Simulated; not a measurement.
## KMgF3 (Pm-3m): G0W0 under other settings

A base run on KMgF3 (Pm-3m), then changed inputs.

Method: G0W0 on PBE, plane waves, PAW; PAW set soft_1.

## Step 1: The structure

Symmetry: Pm-3m, No. 221, cubic system. Conventional cell: a = 3.986 Å, b = 3.986 Å, c = 3.986 Å, α = 90.00°, β = 90.00°, γ = 90.00°. K has 12 F at 2.82 Å nearest. Nearest to Mg lie 6 F at 1.99 Å. F has 2 Mg at 1.99 Å and 4 K at 2.82 Å nearest. Farther neighbours and most contacts between anions are not listed.

The cell and positions come from the Crystallography Open Database and are kept as given unless a step says otherwise.

## Step 2: The base run: 4×4×4 mesh, 143 empty bands, screening to 100 eV, PAW set soft_1 files

G0W0 replaces the xc potential by the self-energy, built once from these orbitals. Only a window of levels is corrected, while the sums run over the empty bands that the input names. This step takes PAW set soft_1 files.

input.yaml

```yaml
crystal:
  lattice:
    - [3.9859, 0.0, 0.0]
    - [0.0, 3.9859, 0.0]
    - [0.0, 0.0, 3.9859]
  atoms:
    - { symbol: K, position: [0.5, 0.5, 0.5] }
    - { symbol: Mg, position: [0.0, 0.0, 0.0] }
    - { symbol: F, position: [0.5, 0.0, 0.0] }
    - { symbol: F, position: [0.0, 0.5, 0.0] }
    - { symbol: F, position: [0.0, 0.0, 0.5] }
kpoints:
  mp_grid: { grid: [4, 4, 4] }
hamiltonian:
  xc: pbe
  pseudopotentials: { kind: paw, paw: { folder: soft_1 } }
scf:
  occupations: { method: fixed }
gw:
  n_empty_bands: 143
  ecut_chi: 100
  qp_bands: [v2, c2]
  qp_kpoints: band_edges
  screening: { model: contour_deformation }
```

On the command line:

```bash
$ dft run input.yaml --threads 3 --pin off --max-ram 92160MiB --backend cuda --events-out ev --progress --plain --runs-dir out --devices 1 --max-vram 13GiB
```

Numbers of over 12 decimals in the logs are rounded to 6 here.

Output:

```text
GPUs: using 1 of 1 available (devices: 1).
Engine: dft, x86_64-unknown-linux-gnu
Pseudopotentials: kind: paw
Pseudopotential: K, paw, valence charge 9, recommended cutoff 420 eV (normal), soft_1/K.paw
Pseudopotential: Mg, paw, valence charge 10, recommended cutoff 420 eV (normal), soft_1/Mg.paw
Pseudopotential: F, paw, valence charge 7, recommended cutoff 420 eV (normal), soft_1/F.paw
Functional definition: PBE
  parameter kappa = 0.804
  parameter beta = 0.066725
  exchange = pbe_x(kappa = kappa, mu = beta*pi^2/3)
  correlation = pbe_c(beta = beta)
device memory: the entry about to start is reckoned to put 0.6 GiB on a device that reports 32.1 GiB free (of which the cap on the GPU budget leaves the run 13.0 GiB)
GPU FFT provider: cuFFT
GPU libraries: cuBLAS 13.8.2, cuFFT 12.4.0, cuSOLVER 12.3.4
Crystal: 5 atoms, lattice volume = 63.326 Å³
Basis set: ecut = 420 eV, 1237 PW (Γ)
Bands: 25, of which v1, the nominal top of the filled ones, is band 20 counted from 1 (19 counted from 0)
Symmetry: 48 space group operations
Space group: Pm-3m (ITA 221), of the structure as read, at distance tolerance 4.0e-5 Å
k-points: 10 of 64
Non-local potential: K, projectors of the file, l = 0: 3, l = 1: 2, l = 2: 2
Non-local potential: Mg, projectors of the file, l = 0: 3, l = 1: 2, l = 2: 1
Non-local potential: F, projectors of the file, l = 0: 2, l = 1: 2, l = 2: 1
PAW form: soft (Blöchl's): semilocal exchange-correlation on the pseudo side does not see the compensation charge
PAW one-centre angular grid: K, 110 points (default); XC on 64 Gauss nodes
PAW one-centre angular grid: Mg, 110 points (default); XC on 64 Gauss nodes
PAW one-centre angular grid: F, 110 points (default); XC on 64 Gauss nodes
Initial density: superposition of atomic densities (chi_scale 0.1, normalization cell, long waves kept (reshape's long-wave potential 0.00 eV rms))
Initial wavefunctions: pseudopotential atomic-orbital guess
GPU buffer pool allocated for 19683 grid points (all kernels)
GPU transforms: local potential and band sums: pruned to the plane-wave sphere, on 27×27×27
Functional: x = pbe(κ = 0.804, μ = 0.219515), c = pbe(β = 0.066725)
SCF iter   1: F=—  HF=-5897.934082 eV  |F-HF|=—  |Δ(HF+E_count)|=         —  Δρ=1.38e-1  dr2=9.73e0  ethr=3.10e-3  ⟨swp⟩=4.0  Hψ=1100  notcnv=0  defer=14
preconditioner: auto → Resta (q_TF=auto, 2.527 Å⁻¹)  ε∞=3.6  [insulator: Δε(μ)=4.860 eV  Ē_g=15.867 eV  n_scr=18 (ndim 8)  ℏωp=25.6 eV  f_vac=0.000  ε∞_Penn≈3.6]
SCF iter   2: F=—  HF=-5895.012631 eV  |F-HF|=—  |Δ(HF+E_count)|=    2.92e0  Δρ=4.81e-2  dr2=1.22e0  ethr=3.10e-3  ⟨swp⟩=3.1  Hψ=593  notcnv=0  defer=23
SCF iter   3: F=—  HF=-5894.765576 eV  |F-HF|=—  |Δ(HF+E_count)|=   2.47e-1  Δρ=2.09e-2  dr2=3.30e-1  ethr=3.05e-3  ⟨swp⟩=3.0  Hψ=540  notcnv=0  defer=14
[...]
NSCF: frozen V_eff on 10 k-points
G₀W₀ screening: q 1/10
[... further progress lines ...]
SCF converged after 8 iterations
Free energy (F): -5894.704414 eV
Harris-Foulkes:  -5894.704414 eV  (|F-HF|=2.02e-8)
Internal energy: -5894.704414 eV  (E = F + TS)
E sigma→0 (E₀):  -5894.704414 eV
Fermi energy:    2.822569 eV
--- Per-component energies (eV) ---
  E_band       = -501.006003
  E_kinetic    = 925.286130
  E_local      = -3841.534555  (includes V_loc(G=0)·N_el)
  E_nonlocal   = 468.976609
  E_hartree    = 1369.488562
  E_xc         = -396.727617
  E_vxc        = -500.781031  (∫ρ·V_xc dr)
  E_paw        = -1698.557859  (= ΣΔE_a)
  E_vpaw       = -291.933820  (= ΣTr[D̂ρ^β])
  E_aug_tail   = 0.001871  (compensation charges beyond the density's cutoff)
  E_ewald      = -2721.637555
  E_smearing   = -0.000000  (= −TS)
  E_closure    = 0.000000  (closes the sum)
  Σ components = -5894.704414   (vs F -5894.704414, Δ=0.00e0)
--- Band table (eV; the first three rows and the last of 10) ---
  k-point 0: bands = [... 16 lower, 2.1982, 2.5020, 2.5020, 2.5020, 10.1564, 12.9138, 12.9138, 15.0379, ... 1 higher]
  k-point 1: bands = [... 16 lower, 2.0846, 2.0846, 2.3972, 2.3972, 11.1709, 13.4064, 13.4736, 15.2940, ... 1 higher]
  k-point 2: bands = [... 16 lower, 1.9636, 1.9636, 2.2949, 2.2949, 12.9551, 13.2981, 13.9407, 15.6006, ... 1 higher]
  k-point 9: bands = [... 16 lower, 1.7167, 2.8226, 2.8226, 2.8226, 13.2845, 13.2845, 13.2845, 16.7871, ... 1 higher]
--- G₀W₀: contour deformation, 5 samples at zero and on the imaginary axis and 2 off it, 64 q-points, 143 empty bands' worth ---
  eigenvalues of the whole cell's RPA ε∞ on this k-mesh (on a slab, of 1 + 4πα/V) = 2.0156, 2.0156, 2.0156; static W/v taken at q = 0 is 0.496119
  bands read: the sum over 163 bands ends inside a degenerate multiplet in 4 slots, whose members it reads at an even weight; the widest, k=0: bands 163 to 165 (counted from 1) at 1/3 each
  gw.qp_kpoints: band_edges: 10 of 10 stored k-points solved, in 1 pass; an edge of the gap read off the rows below is read off those points alone
    ik  band        ε_KS         Σx   Σc(E_QP)       V_xc       Z   E_QP_lin       E_QP  E_QP is
     0    19      2.5020   -31.8158     5.3776   -24.0067  0.8150     0.0201     0.0705  root
     0    20      2.5020   -31.8158     5.3776   -24.0067  0.8150     0.0201     0.0705  root
     0    21     10.1564    -7.2035    -3.2905   -11.8817  0.8916    11.5519    11.5442  root
     0    22     12.9138    -5.0359    -3.4188   -10.4619  0.8912    14.9400    14.9209  root
     1    19      2.3972   -31.6275     5.3911   -23.7754  0.8145    -0.1163    -0.0638  root
     1    20      2.3972   -31.6275     5.3911   -23.7754  0.8145    -0.1163    -0.0638  root
     1    21     11.1709    -8.1451    -3.2225   -12.9044  0.8861    12.7177    12.7077  root
     1    22     13.4064    -5.8786    -3.4062   -11.4573  0.8867    15.6024    15.5790  root
[...]
9    19      2.8226   -32.0704     5.4937   -24.1569  0.8133     0.3523     0.4027  root
     9    20      2.8226   -32.0704     5.4937   -24.1569  0.8133     0.3523     0.4027  root
     9    21     13.2845    -6.2326    -3.5404   -11.9028  0.8876    15.4364    15.4144  root
     9    22     13.2845    -6.2326    -3.5404   -11.9028  0.8876    15.4364    15.4144  root
```

It took 11 s on 1 × NVIDIA H100 80GB HBM3 (shared by 6 runs) with 3 threads of AMD EPYC 7R13 (Zen 3), shared host; peak memory 1 GiB.

The column dr2 measures how far the density is from self-consistency, as an energy; F and HF (Harris–Foulkes) agree once it is small.

This step gave:

| Item | Value |
| --- | --- |
| bands summed | 163 |
| RPA ε∞ on this mesh (eigenvalues) | 2.016, 2.016, 2.016 |
| plane waves in the screening matrix | 147 |
| q-points in the mesh | 64 |
| G0W0 gap on the mesh | 11.14 eV |
| k of the valence top | -0.5, -0.5, -0.5 |
| k of the conduction bottom | 0, 0, 0 |
| starting gap on the mesh | 7.334 eV |
| Z at the valence top | 0.8133 |
| Z at the conduction bottom | 0.8916 |
| least direct G0W0 gap on the computed points | 11.47 eV |

The gap on the mesh goes from 7.33 eV to 11.14 eV, a correction of +3.81 eV. Between the two edge states, bare exchange in place of the xc potential would open the gap by 12.59 eV, and correlation takes back 8.78 eV.

## Step 3: Variant: coarser q mesh

Edit input.yaml of step 2 so:

```diff
@@ -24 +24,2 @@
   screening: { model: contour_deformation }
+  q_mesh: [2, 2, 2]
```

Output:

```text
GPUs: using 1 of 1 available (devices: 1).
[...]
GPU FFT provider: cuFFT
GPU libraries: cuBLAS 13.8.2, cuFFT 12.4.0, cuSOLVER 12.3.4
Crystal: 5 atoms, lattice volume = 63.326 Å³
Basis set: ecut = 420 eV, 1237 PW (Γ)
Bands: 25, of which v1, the nominal top of the filled ones, is band 20 counted from 1 (19 counted from 0)
[... 1 set-up line as in the run before ...]
[...]
k-points: 10 of 64
[...]
GPU buffer pool allocated for 19683 grid points (all kernels)
[...]
SCF iter   1: F=—  HF=-5897.934082 eV  |F-HF|=—  |Δ(HF+E_count)|=         —  Δρ=1.38e-1  dr2=9.73e0  ethr=3.10e-3  ⟨swp⟩=4.0  Hψ=1100  notcnv=0  defer=14
[...]
SCF iter   8: F=-5894.704414 eV  HF=-5894.704414 eV  |F-HF|=2.02e-8  |Δ(HF+E_count)|=   8.34e-7  Δρ=4.99e-6  dr2=1.54e-8  ethr=2.50e-10  ⟨swp⟩=9.2  Hψ=1117  notcnv=0
SCF 1 converged in 8 iterations: F = -5894.704414 eV  dr2 = 1.54e-8
[...]
NSCF: frozen V_eff on 10 k-points, pencils in batches of 32, up to order 100
[...]
NSCF: frozen V_eff on 10 k-points
G₀W₀ screening: q 1/4
[... further progress lines ...]
SCF converged after 8 iterations
Free energy (F): -5894.704414 eV
[...]
Internal energy: -5894.704414 eV  (E = F + TS)
E sigma→0 (E₀):  -5894.704414 eV
Fermi energy:    2.822569 eV
[...]
--- Band table (eV; the first three rows and the last of 10) ---
  k-point 0: bands = [... 16 lower, 2.1982, 2.5020, 2.5020, 2.5020, 10.1564, 12.9138, 12.9138, 15.0379, ... 1 higher]
  k-point 1: bands = [... 16 lower, 2.0846, 2.0846, 2.3972, 2.3972, 11.1709, 13.4064, 13.4736, 15.2940, ... 1 higher]
  k-point 2: bands = [... 16 lower, 1.9636, 1.9636, 2.2949, 2.2949, 12.9551, 13.2981, 13.9407, 15.6006, ... 1 higher]
  k-point 9: bands = [... 16 lower, 1.7167, 2.8226, 2.8226, 2.8226, 13.2845, 13.2845, 13.2845, 16.7871, ... 1 higher]
[...]
0    19      2.5020   -31.9116     5.4493   -24.0067  0.8136    -0.0061     0.0465  root
     0    20      2.5020   -31.9116     5.4493   -24.0067  0.8136    -0.0061     0.0465  root
     0    21     10.1564    -7.0582    -3.3976   -11.8817  0.8880    11.5915    11.5824  root
     0    22     12.9138    -4.9735    -3.4990   -10.4619  0.8881    14.9232    14.9031  root
     1    19      2.3972   -31.7132     5.4578   -23.7754  0.8132    -0.1371    -0.0828  root
     1    20      2.3972   -31.7132     5.4578   -23.7754  0.8132    -0.1371    -0.0828  root
     1    21     11.1709    -8.0461    -3.3013   -12.9044  0.8832    12.7389    12.7279  root
     1    22     13.4064    -5.8311    -3.4765   -11.4573  0.8840    15.5805    15.5562  root
[...]
9    19      2.8226   -32.1420     5.5507   -24.1569  0.8120     0.3362     0.3880  root
     9    20      2.8226   -32.1420     5.5507   -24.1569  0.8120     0.3362     0.3880  root
     9    21     13.2845    -6.1610    -3.6150   -11.9028  0.8849    15.4346    15.4113  root
     9    22     13.2845    -6.1610    -3.6150   -11.9028  0.8849    15.4346    15.4113  root
```

It took 10 s on 1 × NVIDIA H100 80GB HBM3 (shared by 6 runs) with 3 threads; peak memory 1 GiB.

Against the base:

| setting | base | variant |
| --- | --- | --- |
| q mesh | - | [2, 2, 2] |

| quantity | variant | base |
| --- | --- | --- |
| starting gap on the mesh | 7.334 | 7.334 |
| G0W0 gap on the mesh | 11.194 | 11.142 |
| least direct G0W0 gap on the computed points | 11.536 | 11.474 |
| Z at the valence top | 0.812 | 0.813 |
| Z at the conduction bottom | 0.888 | 0.892 |

## Step 4: Variant: wavefunction cutoff

Edit input.yaml of step 3 so:

```diff
@@ -24,2 +24,3 @@
   screening: { model: contour_deformation }
-  q_mesh: [2, 2, 2]
+basis:
+  ecutwfc: 350
```

Output:

```text
Warning: basis.ecutwfc = 350 eV is below the records' recommended 420 eV, and the density's cutoff is lower with it unless basis.ecutrho_ratio is high enough to keep the records' density cutoff: compare with a run at a higher cutoff
GPUs: using 1 of 1 available (devices: 1).
[...]
GPU FFT provider: cuFFT
GPU libraries: cuBLAS 13.8.2, cuFFT 12.4.0, cuSOLVER 12.3.4
Crystal: 5 atoms, lattice volume = 63.326 Å³
Basis set: ecut = 350 eV, 925 PW (Γ)
Bands: 25, of which v1, the nominal top of the filled ones, is band 20 counted from 1 (19 counted from 0)
[... 1 set-up line as in the run before ...]
[...]
k-points: 10 of 64
[...]
GPU buffer pool allocated for 15625 grid points (all kernels)
[...]
SCF iter   1: F=—  HF=-5897.776037 eV  |F-HF|=—  |Δ(HF+E_count)|=         —  Δρ=1.40e-1  dr2=9.87e0  ethr=3.10e-3  ⟨swp⟩=4.0  Hψ=1100  notcnv=0  defer=14
[...]
SCF iter   8: F=-5894.494414 eV  HF=-5894.494414 eV  |F-HF|=1.81e-8  |Δ(HF+E_count)|=   7.56e-7  Δρ=4.93e-6  dr2=1.51e-8  ethr=2.50e-10  ⟨swp⟩=8.9  Hψ=1044  notcnv=0
SCF 1 converged in 8 iterations: F = -5894.494414 eV  dr2 = 1.51e-8
[...]
G₀W₀ screening: q 1/10
[... further progress lines ...]
SCF converged after 8 iterations
Free energy (F): -5894.494414 eV
[...]
Internal energy: -5894.494414 eV  (E = F + TS)
E sigma→0 (E₀):  -5894.494414 eV
Fermi energy:    2.814215 eV
[...]
--- Band table (eV; the first three rows and the last of 10) ---
  k-point 0: bands = [... 16 lower, 2.2007, 2.4920, 2.4920, 2.4920, 10.1576, 12.9169, 12.9169, 15.0425, ... 1 higher]
  k-point 1: bands = [... 16 lower, 2.0833, 2.0833, 2.3918, 2.3918, 11.1716, 13.4083, 13.4754, 15.2980, ... 1 higher]
  k-point 2: bands = [... 16 lower, 1.9631, 1.9631, 2.2905, 2.2905, 12.9553, 13.2978, 13.9435, 15.6053, ... 1 higher]
  k-point 9: bands = [... 16 lower, 1.7080, 2.8142, 2.8142, 2.8142, 13.2875, 13.2875, 13.2875, 16.7856, ... 1 higher]
[...]
0    19      2.4920   -31.8104     5.3810   -23.9931  0.8151     0.0051     0.0557  root
     0    20      2.4920   -31.8104     5.3810   -23.9931  0.8151     0.0051     0.0557  root
     0    21     10.1576    -7.1967    -3.2890   -11.8711  0.8917    11.5507    11.5429  root
     0    22     12.9169    -5.0336    -3.4151   -10.4556  0.8913    14.9429    14.9239  root
     1    19      2.3918   -31.6163     5.3942   -23.7527  0.8146    -0.1306    -0.0776  root
     1    20      2.3918   -31.6163     5.3942   -23.7527  0.8146    -0.1306    -0.0776  root
     1    21     11.1716    -8.1352    -3.2202   -12.8893  0.8862    12.7155    12.7055  root
     1    22     13.4083    -5.8727    -3.4021   -11.4473  0.8869    15.6042    15.5808  root
[...]
9    19      2.8142   -32.0626     5.4967   -24.1403  0.8134     0.3380     0.3887  root
     9    20      2.8142   -32.0626     5.4967   -24.1403  0.8134     0.3380     0.3887  root
     9    21     13.2875    -6.2293    -3.5369   -11.8951  0.8877    15.4383    15.4164  root
     9    22     13.2875    -6.2293    -3.5369   -11.8951  0.8877    15.4383    15.4164  root
```

Run time: 12 s. Hardware: 1 × NVIDIA H100 80GB HBM3 (shared by 6 runs) with 3 threads; peak memory 1.1 GiB; 15 s of CPU time.

The G0W0 gap on the mesh is 11.154 eV.

Against the base:

| setting | base | variant |
| --- | --- | --- |
| typed cutoff | - | 350 |

| quantity | variant | base |
| --- | --- | --- |
| starting gap on the mesh | 7.343 | 7.334 |
| G0W0 gap on the mesh | 11.154 | 11.142 |
| least direct G0W0 gap on the computed points | 11.487 | 11.474 |
| Z at the valence top | 0.813 | 0.813 |
| Z at the conduction bottom | 0.892 | 0.892 |

## Step 5: Summary of results

```
base                : 11.14 eV, 11 s
coarser q mesh      : 11.19 eV, 10 s
wavefunction cutoff : 11.15 eV, 12 s
```

In words: Coarser q mesh: the gap moves by +0.05 eV; such settings are too crude to quote. Wavefunction cutoff: the gap moves by +0.01 eV (the plane-wave cutoff goes from 420 to 350 eV). All runs here use a coarse mesh and modest cutoffs; they test settings and are not final values. The 4×4×4 mesh is coarse for this cell (its supercell is 16 Å along the shortest edge). The RPA ε∞ on it, from the PBE start, is 2.02; such meshes misread the long-range screening, most where the gap is narrow. This is the ideal cubic cell; many perovskites, halides above all, are cubic only on average, and local tilts or off-centring can widen the gap.

[Paths, hosts, dates, memory and timing lines, banners, echoed tables and standing remarks are left out of the program output.]

[Logs are printed without paths, hosts, clocks, repeated set-up lines and the standing remarks that a program may print on its own settings, such as how far it seeks lower states.]

[Runs of the session that timed out or met a known fault of the program may be left out.]

[Cells called generated may have been cut or substituted from an entry of the Crystallography Open Database or the Materials Project.]

[Hosts, paths, dates, database ids (printed as entryN), source tags and the programs' standing remarks are cut or masked in the printed files.]
